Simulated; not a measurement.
# What goes wrong in a band-gap calculation: CdSe (F-43m)

How do typical input mistakes show in the output? The test case is CdSe (F-43m).

Main program and level: unnamed code; DFT, PBE, plane waves, PAW; PAW set soft_1.

In doubt: too few empty bands were carried (step 5), so the values of those runs are not to be relied on.

## 1. Set-up

The structure is cubic, space group F-43m (No. 216). The conventional cell has a = 6.050 Å, b = 6.050 Å, c = 6.050 Å, α = 90.00°, β = 90.00°, γ = 90.00°. Cd has 4 Se at 2.62 Å nearest. Nearest to Se lie 4 Cd at 2.62 Å. Farther neighbours and most contacts between anions are not listed.

As a file:

```cif
data_structure
_symmetry_space_group_name_H-M 'F-43m'
_symmetry_Int_Tables_number 216
_cell_length_a 6.0500
_cell_length_b 6.0500
_cell_length_c 6.0500
_cell_angle_alpha 90.000
_cell_angle_beta 90.000
_cell_angle_gamma 90.000
_cell_volume 221.45
loop_
_atom_site_label
_atom_site_type_symbol
_atom_site_symmetry_multiplicity
_atom_site_Wyckoff_symbol
_atom_site_fract_x
_atom_site_fract_y
_atom_site_fract_z
_atom_site_occupancy
Cd1 Cd 4 a 0.00000 0.00000 0.00000 1
Se1 Se 4 c 0.25000 0.25000 0.25000 1
```

Geometry: measured lattice cell, ions relaxed with PBE; the structure entry is the Materials Project's. The runs that relaxed it are not among those shown.

## 2. The sound run: PBE bands

The cheap functional maps the bands first; the places of the edges decide which points the dearer methods must see.

File input.yaml:

```yaml
crystal:
  lattice:
    - [0.0, 3.025, 3.025]
    - [3.025, 0.0, 3.025]
    - [3.025, 3.025, 0.0]
  atoms:
    - { symbol: Cd, position: [0.0, 0.0, 0.0] }
    - { symbol: Se, position: [0.75, 0.75, 0.75] }
kpoints:
  mp_grid: { grid: [6, 6, 6] }
  band_path:
    path:
      - [[0.0, 0.0, 0.0], [-0.5, -0.5, 0.0], [-0.375, -0.375, 0.25]]
      - [[-0.375, 0.0, 0.375], [0.0, 0.0, 0.0], [0.0, 0.0, 0.5], [-0.5, -0.25, 0.25], [-0.5, -0.5, 0.0]]
    npoints: 10
hamiltonian:
  xc: pbe
  pseudopotentials: { kind: paw, paw: { folder: soft_1 } }
scf:
  occupations: { method: fermi_dirac, width: 0.02 }
  n_extra_bands: 4
output:
  eigenvalues: true
  write_density: true
  write_potential: true
  elf: true
  volumetric_format: npy
```

On the command line:

```bash
$ dft run input.yaml --threads 3 --pin off --max-ram 92160MiB --backend cuda --events-out ev --progress --plain --runs-dir out --devices 1 --max-vram 13GiB
```

Numbers of over 12 decimals in the logs are rounded to 6 here.

Output:

```text
scf.n_extra_bands = 4 over 18 filled bands (N_el = 36.0): the run solves 22 bands
GPUs: using 1 of 1 available (devices: 1).
Engine: dft, x86_64-unknown-linux-gnu
Pseudopotentials: kind: paw
Pseudopotential: Cd, paw, valence charge 20, recommended cutoff 420 eV (normal), soft_1/Cd.paw
Pseudopotential: Se, paw, valence charge 16, recommended cutoff 420 eV (normal), soft_1/Se.paw
Functional definition: PBE
  parameter kappa = 0.804
  parameter beta = 0.066725
  exchange = pbe_x(kappa = kappa, mu = beta*pi^2/3)
  correlation = pbe_c(beta = beta)
device memory: the entry about to start is reckoned to put 0.9 GiB on a device that reports 60.5 GiB free (of which the cap on the GPU budget leaves the run 13.0 GiB)
GPU FFT provider: cuFFT
GPU libraries: cuBLAS 13.8.2, cuFFT 12.4.0, cuSOLVER 12.3.4
Crystal: 2 atoms, lattice volume = 55.361 Å³
Basis set: ecut = 420 eV, 1067 PW (Γ)
Bands: 22, of which v1, the nominal top of the filled ones, is band 18 counted from 1 (17 counted from 0)
Symmetry: 24 space group operations
Space group: F-43m (ITA 216), of the structure as read, at distance tolerance 3.8e-5 Å
k-points: 16 of 216 (time reversal used)
Non-local potential: Cd, projectors of the file, l = 0: 3, l = 1: 2, l = 2: 2, l = 3: 1
Non-local potential: Se, projectors of the file, l = 0: 2, l = 1: 2, l = 2: 3, l = 3: 1
PAW form: soft (Blöchl's): semilocal exchange-correlation on the pseudo side does not see the compensation charge
PAW one-centre angular grid: Cd, 590 points (default); XC on 64 Gauss nodes
PAW one-centre angular grid: Se, 590 points (default); XC on 64 Gauss nodes
Initial density: superposition of atomic densities (chi_scale 0.1, normalization cell, long waves kept (reshape's long-wave potential 0.00 eV rms))
Initial wavefunctions: pseudopotential atomic-orbital guess
GPU buffer pool allocated for 27000 grid points (all kernels)
GPU transforms: local potential and band sums: pruned to the plane-wave sphere, on 30×30×30
Functional: x = pbe(κ = 0.804, μ = 0.219515), c = pbe(β = 0.066725)
SCF iter   1: F=—  HF=-13725.358289 eV  |F-HF|=—  |Δ(HF+E_count)|=         —  Δρ=5.10e-2  dr2=1.40e0  ethr=3.10e-3  ⟨swp⟩=5.8  Hψ=1528  notcnv=0
preconditioner: auto → none  [insulator: Δε(μ)=0.324 eV  Ē_g=12.969 eV  σ=0.020 eV  W_gap=1.00  n_scr=14 (ndim 8)  ℏωp=21.2 eV  f_vac=0.159  D(μ)=0.00/eV (n_scr^D=0)  ε∞_Penn≈3.7]
SCF iter   2: F=—  HF=-13724.894082 eV  |F-HF|=—  |Δ(HF+E_count)|=   4.64e-1  Δρ=2.07e-2  dr2=1.90e-1  ethr=3.10e-3  ⟨swp⟩=4.0  Hψ=894  notcnv=0
SCF iter   3: F=—  HF=-13724.833044 eV  |F-HF|=—  |Δ(HF+E_count)|=   6.10e-2  Δρ=9.30e-3  dr2=2.62e-2  ethr=5.28e-4  ⟨swp⟩=2.4  Hψ=681  notcnv=0
SCF iter   4: F=—  HF=-13724.827988 eV  |F-HF|=—  |Δ(HF+E_count)|=   5.06e-3  Δρ=9.56e-4  dr2=2.42e-4  ethr=7.28e-5  ⟨swp⟩=2.3  Hψ=643  notcnv=0
SCF iter   5: F=—  HF=-13724.828242 eV  |F-HF|=—  |Δ(HF+E_count)|=   2.54e-4  Δρ=1.56e-4  dr2=6.83e-6  ethr=6.73e-7  ⟨swp⟩=2.0  Hψ=639  notcnv=0
SCF iter   6: F=—  HF=-13724.828552 eV  |F-HF|=—  |Δ(HF+E_count)|=   3.10e-4  Δρ=1.95e-5  dr2=2.76e-7  ethr=1.90e-8  ⟨swp⟩=2.0  Hψ=640  notcnv=0
SCF iter   7: F=-13724.828552 eV  HF=-13724.828552 eV  |F-HF|=5.52e-8  |Δ(HF+E_count)|=   2.65e-7  Δρ=1.24e-5  dr2=9.17e-8  ethr=2.78e-10  ⟨swp⟩=4.0  Hψ=1457  notcnv=0
SCF 1 converged in 7 iterations: F = -13724.828552 eV  dr2 = 9.17e-8
[...]
device memory: the entry about to start is reckoned to put 1.3 GiB on a device that reports 61.0 GiB free (of which the cap on the GPU budget leaves the run 13.0 GiB)
NSCF: frozen V_eff on 62 k-points, pencils in batches of 32, up to order 100
SCF converged after 7 iterations
Free energy (F): -13724.828552 eV
Harris-Foulkes:  -13724.828552 eV  (|F-HF|=5.52e-8)
Internal energy: -13724.828552 eV  (E = F + TS)
E sigma→0 (E₀):  -13724.828552 eV
Fermi energy:    7.860055 eV
--- Per-component energies (eV) ---
  E_band       = -889.699467
  E_kinetic    = 552.164673
  E_local      = -6586.926970  (includes V_loc(G=0)·N_el)
  E_nonlocal   = -234.421112
  E_hartree    = 3205.820843
  E_xc         = -242.358490
  E_vxc        = -287.374237  (∫ρ·V_xc dr)
  E_paw        = -6229.038462  (= ΣΔE_a)
  E_vpaw       = -744.755719  (= ΣTr[D̂ρ^β])
  E_aug_tail   = -0.000045  (compensation charges beyond the density's cutoff)
  E_ewald      = -4190.068988
  E_smearing   = -0.000000  (= −TS)
  E_closure    = -0.000000  (closes the sum)
  Σ components = -13724.828552   (vs F -13724.828552, Δ=0.00e0)
--- Band table (eV; the first three rows and the last of 16) ---
  k-point 0: bands = [... 14 lower, -0.0639, 7.5296, 7.5296, 7.5296, 8.1686, 13.4729, 13.4729, 13.4729]
  k-point 1: bands = [... 14 lower, -0.0649, 5.8088, 7.3132, 7.3132, 9.4756, 13.2432, 13.8026, 13.8026]
  k-point 2: bands = [... 14 lower, -0.0537, 3.9514, 6.9313, 6.9313, 9.9649, 14.0512, 14.0512, 14.1269]
  k-point 15: bands = [... 14 lower, 0.4122, 3.4469, 5.3357, 5.3396, 11.8897, 12.2132, 15.1470, 15.5984]
```

Wall time 8.2 s (1 × NVIDIA H100 80GB HBM3 (shared by 6 runs) with 3 threads of AMD EPYC 7R13 (Zen 3), shared host); peak memory 0.91 GiB; 3 s of CPU time.

Numbers from this step:

- filled bands: 18
- gap: 0.6390 eV
- valence top at: Γ
- conduction bottom at: Γ
- least direct gap: 0.6390 eV

The gap is direct, at Γ.

## 3. Faulty input 1

input.yaml, the sections that differ from step 2:

```yaml
kpoints:
  mp_grid: { grid: [1, 1, 1] }
output:
  eigenvalues: true
# crystal, hamiltonian, scf: as in step 2
```

Output:

```text
[...]
GPUs: using 1 of 1 available (devices: 1).
[...]
GPU FFT provider: cuFFT
GPU libraries: cuBLAS 13.8.2, cuFFT 12.4.0, cuSOLVER 12.3.4
Crystal: 2 atoms, lattice volume = 55.361 Å³
Basis set: ecut = 420 eV, 1067 PW (Γ)
Bands: 22, of which v1, the nominal top of the filled ones, is band 18 counted from 1 (17 counted from 0)
[... 1 set-up line left out ...]
[...]
k-points: 1
[...]
GPU buffer pool allocated for 27000 grid points (all kernels)
[...]
SCF iter   1: F=—  HF=-13714.051067 eV  |F-HF|=—  |Δ(HF+E_count)|=         —  Δρ=7.71e-2  dr2=3.29e0  ethr=3.10e-3  ⟨swp⟩=5.0  Hψ=85  notcnv=0
[...]
SCF iter  15: F=-13713.369157 eV  HF=-13713.369157 eV  |F-HF|=6.24e-7  |Δ(HF+E_count)|=   2.06e-6  Δρ=7.77e-6  dr2=1.53e-8  ethr=2.78e-10  ⟨swp⟩=4.0  Hψ=81  notcnv=0
SCF 1 converged in 15 iterations: F = -13713.369157 eV  dr2 = 1.53e-8
[...]
SCF converged after 15 iterations
Free energy (F): -13713.369157 eV
[...]
Internal energy: -13713.283422 eV  (E = F + TS)
E sigma→0 (E₀):  -13713.326290 eV
Entropy (-TS):   -0.085735 eV (-42.868 meV/atom)
Fermi energy:    8.352245 eV
[...]
--- Band table (eV) ---
  k-point 0: bands = [... 14 lower, -0.4188, 8.3233, 8.3233, 8.3233, 8.3465, 13.6115, 13.6115, 13.6115]
```

Run time: 4.6 s. Hardware: 1 × NVIDIA H100 80GB HBM3 (shared by 6 runs) with 3 threads; peak memory 0.82 GiB; 2.5 s of CPU time.

It printed:

* Fermi energy: 8.352 eV
* gap: 0.02321 eV
* least direct gap: 0.02321 eV

Q: What is wrong here?

The run ended normally, though the input holds a fault or crude settings.

The fault: gap read at the zone centre alone. One k point gives a poor density, and only the levels at Γ. The gap by band count reads 0.02 eV against 0.64 eV.

## 4. Faulty input 2

input.yaml, the sections that differ from step 3:

```yaml
kpoints:
  mp_grid: { grid: [6, 6, 6] }
  band_path:
    path:
      - [0.0, 0.0, 0.0]
      - [-0.5, -0.5, 0.0]
      - [-0.375, -0.375, 0.25]
      - [-0.375, 0.0, 0.375]
      - [0.0, 0.0, 0.5]
      - [-0.5, -0.25, 0.25]
    npoints: 1
scf:
  occupations: { method: fermi_dirac, width: 0.05 }
  n_extra_bands: 4
  max_iter: 60
total_charge: 1
# crystal, hamiltonian, output: as in step 3
```

Output:

```text
[...]
GPUs: using 1 of 1 available (devices: 1).
[...]
GPU FFT provider: cuFFT
GPU libraries: cuBLAS 13.8.2, cuFFT 12.4.0, cuSOLVER 12.3.4
Crystal: 2 atoms, lattice volume = 55.361 Å³
Basis set: ecut = 420 eV, 1067 PW (Γ)
Bands: 22, of which v1, the nominal top of the filled ones, is band 18 counted from 1 (17 counted from 0)
[... 1 set-up line left out ...]
[...]
k-points: 16 of 216 (time reversal used)
[...]
GPU buffer pool allocated for 27000 grid points (all kernels)
[...]
SCF iter   1: F=—  HF=-13736.111615 eV  |F-HF|=—  |Δ(HF+E_count)|=         —  Δρ=1.46e-1  dr2=1.10e1  ethr=3.10e-3  ⟨swp⟩=5.7  Hψ=1538  notcnv=0
[...]
SCF iter   9: F=-13731.553058 eV  HF=-13731.553058 eV  |F-HF|=7.28e-12  |Δ(HF+E_count)|=   4.18e-8  Δρ=3.23e-6  dr2=4.93e-9  ethr=2.86e-10  ⟨swp⟩=3.9  Hψ=1237  notcnv=0
SCF 1 converged in 9 iterations: F = -13731.553058 eV  dr2 = 4.93e-9
[...]
NSCF: frozen V_eff on 6 k-points
SCF converged after 9 iterations
Free energy (F): -13731.553058 eV
[...]
Internal energy: -13731.531992 eV  (E = F + TS)
E sigma→0 (E₀):  -13731.542525 eV
Entropy (-TS):   -0.021066 eV (-10.533 meV/atom)
Fermi energy:    6.174176 eV
[...]
--- Band table (eV; the first three rows and the last of 16) ---
  k-point 0: bands = [... 14 lower, -0.1457, 7.0303, 7.0303, 7.0303, 8.3789, 13.6956, 13.6956, 13.6956]
  k-point 1: bands = [... 14 lower, -0.1466, 5.5793, 6.8409, 6.8409, 9.5162, 13.4796, 14.0093, 14.0093]
  k-point 2: bands = [... 14 lower, -0.1375, 3.8244, 6.4972, 6.4972, 10.1186, 14.2992, 14.2992, 14.3187]
  k-point 15: bands = [... 14 lower, 0.2658, 3.2997, 5.1110, 5.1240, 12.1538, 12.3315, 15.4183, 15.9126]
```

The job ended after 5.4 s (1 × NVIDIA H100 80GB HBM3 (shared by 6 runs) with 3 threads; peak memory 0.89 GiB).

It printed:

| Property | Result |
| --- | --- |
| Fermi energy | 6.174 eV |

Q: What is the fault?

The run ended normally, though the input holds a fault or crude settings.

The fault: a charged cell. The added or removed charge fills or empties states, and the cell is no longer the neutral crystal; it is another system.

## 5. Faulty input 3

Edit input.yaml of step 4 so:

```diff
@@ -23,7 +23,5 @@
 scf:
-  occupations: { method: fermi_dirac, width: 0.05 }
-  n_extra_bands: 4
-  max_iter: 60
+  occupations: { method: fermi_dirac, width: 2.5 }
+  n_extra_bands: 12
 output:
   eigenvalues: true
-total_charge: 1
```

Output:

```text
[...]
GPUs: using 1 of 1 available (devices: 1).
[...]
GPU FFT provider: cuFFT
GPU libraries: cuBLAS 13.8.2, cuFFT 12.4.0, cuSOLVER 12.3.4
Crystal: 2 atoms, lattice volume = 55.361 Å³
Basis set: ecut = 420 eV, 1067 PW (Γ)
Bands: 30, of which v1, the nominal top of the filled ones, is band 18 counted from 1 (17 counted from 0)
[... 1 set-up line left out ...]
[...]
k-points: 16 of 216 (time reversal used)
[...]
GPU buffer pool allocated for 27000 grid points (all kernels)
[...]
SCF iter   1: F=—  HF=-13733.630425 eV  |F-HF|=—  |Δ(HF+E_count)|=         —  Δρ=4.61e-2  dr2=1.82e0  ethr=3.10e-3  ⟨swp⟩=5.6  Hψ=1979  notcnv=0
[...]
SCF iter   9: F=-13733.016895 eV  HF=-13733.016895 eV  |F-HF|=3.59e-8  |Δ(HF+E_count)|=   3.23e-7  Δρ=1.04e-5  dr2=9.25e-8  ethr=2.78e-10  ⟨swp⟩=3.6  Hψ=1620  notcnv=0
WARN: the bands leave out some 2.463e-3 electrons a cell, over the threshold 1e-3 (by scf.eigensolver.empty_state_threshold): the first level above them, at 24.5251 eV, would hold 3.214e-3 of 2 at k-index 9, k = (0.0000, 0.3333, 0.3333) — raise scf.n_extra_bands (try 61 bands in all)
SCF 1 converged in 9 iterations: F = -13733.016895 eV  dr2 = 9.25e-8
[...]
SCF converged after 9 iterations
Free energy (F): -13733.016895 eV
[...]
Internal energy: -13712.754699 eV  (E = F + TS)
E sigma→0 (E₀):  -13722.885797 eV
Entropy (-TS):   -20.262196 eV (-10131.098 meV/atom)
Fermi energy:    8.445920 eV
[...]
--- Band table (eV; the first three rows and the last of 16) ---
  k-point 0: bands = [... 14 lower, -0.9037, 6.8531, 6.8531, 6.8531, 7.7409, 13.1707, 13.1707, 13.1707, ... 8 higher]
  k-point 1: bands = [... 14 lower, -0.9047, 5.2425, 6.6548, 6.6548, 9.0021, 12.8692, 13.4915, 13.4915, ... 8 higher]
  k-point 2: bands = [... 14 lower, -0.8822, 3.4485, 6.3007, 6.3007, 9.5626, 13.6446, 13.7513, 13.7513, ... 8 higher]
  k-point 15: bands = [... 14 lower, -0.4491, 2.9583, 4.8072, 4.8352, 11.5538, 11.7479, 14.8055, 15.1606, ... 8 higher]
```

Run time: 4.2 s. Hardware: 1 × NVIDIA H100 80GB HBM3 (shared by 6 runs) with 3 threads; peak memory 0.9 GiB; 3.7 s of CPU time.

It printed:

```
Fermi energy     : 8.446 eV
gap              : 0.8878 eV
least direct gap : 0.8878 eV
```

**Question.** What is the fault?

The run ended normally, though the input holds a fault or crude settings.

The fault: smearing of electronvolts. Such a width moves electrons across the gap and changes the density. The gap by band count reads 0.89 eV against 0.64 eV.

## 6. Faulty input 4

input.yaml, the sections that differ from step 5:

```yaml
crystal:
  lattice:
    - [0.0, 5.7164214525, 5.7164214525]
    - [5.7164214525, 0.0, 5.7164214525]
    - [5.7164214525, 5.7164214525, 0.0]
  atoms:
    - { symbol: Cd, position: [0.0, 0.0, 0.0] }
    - { symbol: Se, position: [0.75, 0.75, 0.75] }
kpoints:
  mp_grid: { grid: [2, 2, 2] }
scf:
  occupations: { method: fermi_dirac, width: 0.1 }
  n_extra_bands: 4
  max_iter: 50
# hamiltonian, output: as in step 5
```

Output:

```text
[...]
GPUs: using 1 of 1 available (devices: 1).
[...]
GPU FFT provider: cuFFT
GPU libraries: cuBLAS 13.8.2, cuFFT 12.4.0, cuSOLVER 12.3.4
Crystal: 2 atoms, lattice volume = 373.596 Å³
Basis set: ecut = 420 eV, 7391 PW (Γ)
Bands: 22, of which v1, the nominal top of the filled ones, is band 18 counted from 1 (17 counted from 0)
[... 1 set-up line left out ...]
[...]
k-points: 3 of 8
[...]
GPU buffer pool allocated for 216000 grid points (all kernels)
[...]
SCF iter   1: F=—  HF=-13721.238979 eV  |F-HF|=—  |Δ(HF+E_count)|=         —  Δρ=2.77e-2  dr2=1.63e1  ethr=3.10e-3  ⟨swp⟩=5.7  Hψ=282  notcnv=0
[...]
SCF iter  14: F=-13720.030794 eV  HF=-13720.030794 eV  |F-HF|=4.61e-8  |Δ(HF+E_count)|=   1.25e-7  Δρ=1.58e-6  dr2=4.79e-8  ethr=2.78e-10  ⟨swp⟩=2.0  Hψ=158  notcnv=0
SCF 1 converged in 14 iterations: F = -13720.030794 eV  dr2 = 4.79e-8
[...]
SCF converged after 14 iterations
Stability not told: four more passes, on both sides of the state, did not bear out a value that the check read (what they give back stands 1.4e-1 off what the trial steps together say and has a step dependence of 5.8e-4, where 9.0e-2 is allowed for the two together; they point to 8.8e-1, and to 7.4e-1 with those two taken off, where more than the noise floor of 2.7e-4 is asked); the value that it reports is 9.0e-1: no lower mode is shown, and none is ruled out
Free energy (F): -13720.030794 eV
[...]
Internal energy: -13719.672554 eV  (E = F + TS)
E sigma→0 (E₀):  -13719.851674 eV
Entropy (-TS):   -0.358240 eV (-179.120 meV/atom)
Fermi energy:    -3.830597 eV
[...]
--- Band table (eV) ---
  k-point 0: bands = [... 14 lower, -10.6342, -4.2982, -3.9396, -3.9396, -3.9396, 0.6381, 0.6381, 0.6381]
  k-point 1: bands = [... 14 lower, -10.6341, -4.3845, -3.9448, -3.9448, -3.8249, 0.1685, 0.6410, 0.6410]
  k-point 2: bands = [... 14 lower, -10.6341, -4.4043, -3.9524, -3.9524, -3.7832, 0.1364, 0.6097, 0.6097]
```

Elapsed: 11 s, on 1 × NVIDIA H100 80GB HBM3 (shared by 6 runs) with 3 threads; peak memory 0.93 GiB.

It printed:

* Fermi energy: -3.831 eV
* gap: 1.52e-13 eV
* least direct gap: 1.52e-13 eV

What is wrong here?

The run ended normally, though the input holds a fault or crude settings.

The fault: lattice typed in bohr. The numbers were read as ångström, so the cell is 1.89 times too long in every direction and the atoms are nearly free. The gap by band count reads 0.00 eV against 0.64 eV.

## 7. Outcome

* sound run: gap 0.64 eV
* gap read at the zone centre alone: converged, gap 0.02 eV
* a charged cell: converged
* smearing of electronvolts: converged, gap 0.89 eV
* lattice typed in bohr: converged, gap 0.00 eV

**Reading.** 3 of the 4 faulty inputs ran to the end and printed a gap: a normal exit is no proof of a sound input, and warnings, forces and pressure in the log are worth a look.

[Paths, hosts, dates, memory and timing lines, banners, echoed tables and standing remarks are left out of the program output.]

[Logs are printed without paths, hosts, clocks, repeated set-up lines and the standing remarks that a program may print on its own settings, such as how far it seeks lower states.]

[Runs of the session that timed out or met a known fault of the program may be left out.]

[Cells called generated may have been cut or substituted from an entry of the Crystallography Open Database or the Materials Project.]

[Hosts, paths, dates, database ids (printed as entryN), source tags and the programs' standing remarks are cut or masked in the printed files.]
